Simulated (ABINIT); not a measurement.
# AlN (P6_3/mmc): G0W0 in ABINIT against the wavefunction cutoff in GW, part 2 of 2

Aim: move the wavefunction cutoff in GW of a G0W0 run on AlN (P6_3/mmc) over a wide range.

ABINIT 10.8.3; LDA and many-body steps on it, plane waves. Known limits of the many-body steps: not at the basis limit; coarse k mesh.

So far. Step 2 (Screening, 3×3×2 mesh, 24 bands, screening to 106.1 eV): Local fields lower ε∞ by 8 %. On a Γ-centred mesh this coarse the value itself is usually too large, while a short band sum pulls it down. Step 5 (18 Ha): The gap on the mesh goes from 3.30 eV to 4.46 eV, a correction of +1.16 eV.

## (7) 27 Ha

This step: G0W0 on LDA, plane waves, norm-conserving pseudopotentials.

The input, run.abi:

```
acell 3*1.0 Angstrom
rprim 
  3.312115741816 -0.000000000004 0.000000000000
  -1.656057870905 2.868376372688 0.000000000000
  0.000000000000 0.000000000000 4.187563000000
ntypat 2
znucl 13 7
natom 4
typat 1 1 2 2
xred 
  0.333333333333 0.666666666667 0.750000000000
  0.666666666667 0.333333333333 0.250000000000
  0.333333333333 0.666666666667 0.250000000000
  0.666666666667 0.333333333333 0.750000000000
pp_dirpath "pseudos"
pseudos "Al.upf, N.upf"
ecut 36
ngkpt 3 3 2
nshiftk 1
shiftk 0 0 0
kptopt 1
chksymbreak 0
istwfk *1
occopt 1
irdwfk 1
optdriver 4
nband 24
gwcalctyp 0
ecutsigx 27
symsigma 1
nkptgw 1
kptgw 
  0.0000000000 0.0000000000 0.0000000000
bdgw 
  6 10
ecuteps 3.9
irdscr 1
ppmodel 1
ecutwfn 27
indata_prefix "in"
outdata_prefix "out"
tmpdata_prefix "tmp"
```

Run with:

```
> OMP_NUM_THREADS=1 mpirun -n 4 abinit run.abi > log
```

What it wrote:

```text
.Version 10.8.3 of ABINIT. v10.8.2 released Aug 2026.

 Symmetries : space group P6_3/m m c (#194); Bravais hP (primitive hexag.)
[... echo of the input left out ...]
== DATASET  1 ==================================================================
-   mpi_nproc: 4, omp_nthreads: 1 (-1 if OMP is not activated)

--- !DatasetInfo
iteration_state: {dtset: 1, }
dimensions: {natom: 4, nkpt: 6, mband: 24, nsppol: 1, nspinor: 1, nspden: 1, mpw: 1818, }
cutoff_energies: {ecut:  27.0, pawecutdg:  -1.0, }
[...]
8   7.479 -17.373 -20.911   3.876   0.799  -0.251 -17.102   0.271   7.749
        9  10.777 -12.542  -7.616  -3.158   0.825  -0.212 -11.084   1.458  12.235
       10  11.740 -10.530  -5.315  -3.360   0.838  -0.193  -8.975   1.555  13.295

== END DATASET(S) ==============================================================
================================================================================

 -outvars: echo values of variables after computation  --------
           etotal      0.0000000000E+00
            nband          24
             nkpt           6
          spgroup         194
 [... the other variables as echoed above ...]

 Calculation completed.
```

Elapsed: 1.8 s, on 4 MPI ranks of Arm Neoverse V2, shared host; peak memory 0.08 GiB; 6.9 s of CPU time.

Numbers from this step:

- G0W0 gap on the points computed: 4.486 eV
- starting gap on the mesh: 3.298 eV
- k of the valence top: 0, 0, 0
- k of the conduction bottom: 0, 0, 0
- least direct G0W0 gap on the computed points: 4.486 eV

Against the run before, the gap moves by +0.030 eV.

## (8) Screening, 3×3×2 mesh, 24 bands, screening to 106.1 eV

This step: RPA screening on LDA, plane waves, norm-conserving pseudopotentials.

run.abi: that of step 7 with these lines changed.

```diff
@@ -25,16 +25,8 @@
 irdwfk 1
-optdriver 4
+optdriver 3
 nband 24
-gwcalctyp 0
-ecutsigx 27
-symsigma 1
-nkptgw 1
-kptgw 
-  0.0000000000 0.0000000000 0.0000000000
-bdgw 
-  6 10
 ecuteps 3.9
-irdscr 1
-ppmodel 1
-ecutwfn 27
+inclvkb 2
+awtr 1
+symchi 1
 indata_prefix "in"
```

What it wrote:

```text
.Version 10.8.3 of ABINIT. v10.8.2 released Aug 2026.

 Symmetries : space group P6_3/m m c (#194); Bravais hP (primitive hexag.)
[... echo of the input left out ...]
== DATASET  1 ==================================================================
-   mpi_nproc: 4, omp_nthreads: 1 (-1 if OMP is not activated)

--- !DatasetInfo
iteration_state: {dtset: 1, }
dimensions: {natom: 4, nkpt: 6, mband: 24, nsppol: 1, nspinor: 1, nspden: 1, mpw: 2794, }
cutoff_energies: {ecut:  36.0, pawecutdg:  -1.0, }
[...]
--------------------------------------------------------------------------------
[... chi0 elements left out ...]
 For q-point:  0.000010 0.000020 0.000030
  dielectric constant =   4.8214
  dielectric constant without local fields =   5.2320

  Average fulfillment of the sum rule on Im[epsilon] for q-point    1 :     30.39  [%]
[... wings left out ...]
  q-point number  2        q = ( 0.333333, 0.000000, 0.000000) [r.l.u.]
--------------------------------------------------------------------------------
[... chi0 elements left out ...]
  Average fulfillment of the sum rule on Im[epsilon] for q-point    2 :     48.86  [%]

 [... 4 further q-points ...]
```

The job ended after 2.4 s (4 MPI ranks; peak memory 0.1 GiB).

Numbers from this step:

- ε∞ with local fields, on this mesh, along the program's q direction: 4.821
- the same without local fields: 5.232
- plasma frequency: 23.55 eV
- plane waves in the screening matrix: 97

## (9) 36 Ha

This step: G0W0 on LDA, plane waves, norm-conserving pseudopotentials.

run.abi: that of step 8 with these lines changed.

```diff
@@ -25,8 +25,15 @@
 irdwfk 1
-optdriver 3
+optdriver 4
 nband 24
+gwcalctyp 0
+ecutsigx 36
+symsigma 1
+nkptgw 1
+kptgw 
+  0.0000000000 0.0000000000 0.0000000000
+bdgw 
+  6 10
 ecuteps 3.9
-inclvkb 2
-awtr 1
-symchi 1
+irdscr 1
+ppmodel 1
 indata_prefix "in"
```

What it wrote:

```text
.Version 10.8.3 of ABINIT. v10.8.2 released Aug 2026.

 Symmetries : space group P6_3/m m c (#194); Bravais hP (primitive hexag.)
[... echo of the input left out ...]
== DATASET  1 ==================================================================
-   mpi_nproc: 4, omp_nthreads: 1 (-1 if OMP is not activated)

--- !DatasetInfo
iteration_state: {dtset: 1, }
dimensions: {natom: 4, nkpt: 6, mband: 24, nsppol: 1, nspinor: 1, nspden: 1, mpw: 2794, }
cutoff_energies: {ecut:  36.0, pawecutdg:  -1.0, }
[...]
8   7.479 -17.371 -20.916   3.877   0.799  -0.251 -17.106   0.265   7.744
        9  10.777 -12.544  -7.617  -3.157   0.825  -0.212 -11.085   1.459  12.236
       10  11.740 -10.531  -5.315  -3.359   0.838  -0.193  -8.975   1.556  13.295

== END DATASET(S) ==============================================================
================================================================================

 -outvars: echo values of variables after computation  --------
           etotal      0.0000000000E+00
            nband          24
             nkpt           6
          spgroup         194
 [... the other variables as echoed above ...]

 Calculation completed.
```

Wall time 2 s (4 MPI ranks); peak memory 0.11 GiB; 7.6 s of CPU time.

Numbers from this step:

```
G0W0 gap on the points computed              : 4.492 eV
starting gap on the mesh                     : 3.298 eV
k of the valence top                         : 0, 0, 0
k of the conduction bottom                   : 0, 0, 0
least direct G0W0 gap on the computed points : 4.492 eV
```

Against the run before, the gap moves by +0.006 eV.

## (10) The runs together

Times are wall times on 4 MPI ranks of Arm Neoverse V2, shared host, good to a factor of about two. A run's time includes the screening step that it read.

| run | mesh | bands | screening cutoff (eV) | DFT gap (eV) | gap on the mesh (eV) | direct (eV) | ε∞ used | time |
| --- | --- | --- | --- | --- | --- | --- | --- | --- |
| 10.8 Ha | 3×3×2 | 24 | 106.1 | 3.298 | 4.384 | 4.384 | 5.05 | 3.5 s |
| 18 Ha | 3×3×2 | 24 | 106.1 | 3.298 | 4.456 | 4.456 | 4.87 | 3.6 s |
| 27 Ha | 3×3×2 | 24 | 106.1 | 3.298 | 4.486 | 4.486 | 4.83 | 4 s |
| 36 Ha | 3×3×2 | 24 | 106.1 | 3.298 | 4.492 | 4.492 | 4.82 | 4.4 s |

## (11) Summary of results

| Property | Result |
| --- | --- |
| 10.8 Ha | 4.384 eV |
| 18 Ha | 4.456 eV |
| 27 Ha | 4.486 eV |
| 36 Ha | 4.492 eV |
| known limits | not at the basis limit; coarse k mesh |

In words: The setting moved: wavefunction cutoff in GW. From 10.8 Ha to 36 Ha the gap moves by +0.11 eV. It holds to 0.03 eV from 27 Ha on. Bands and screening cutoff are coupled, so a series along one setting does not show full convergence. The exchange cutoff follows the wavefunction cutoff here. Bands and cutoff are finite, so the gap is not at the basis limit. The miss can reach some tenths of an eV and take either sign; the mesh is an error of its own. In the G0W0 runs levels were corrected at 1 k point alone, so a gap called «on the mesh» is the least over those, and an edge elsewhere would be missed. The 3×3×2 mesh is coarse for this cell, which bears on the long-range parts of exchange and screening.

[Paths, hosts, dates, memory and timing lines, banners, echoed tables and standing remarks are left out of the program output.]

[Logs are printed without paths, hosts, clocks, repeated set-up lines and the standing remarks that a program may print on its own settings, such as how far it seeks lower states.]

[Runs of the session that timed out or met a known fault of the program may be left out.]

[Hosts, paths, dates, database ids (printed as entryN), source tags and the programs' standing remarks are cut or masked in the printed files.]

[G0W0 gaps are taken among the corrected bands and points alone; a level outside them can change the order at an edge.]

[Where the unnamed code stands beside ABINIT at settings called matched, ABINIT's density can come from a denser mesh and the files from another edition; pairs whose starting gaps differed by over 0.03 eV were left out, so agreement reads better than it is.]
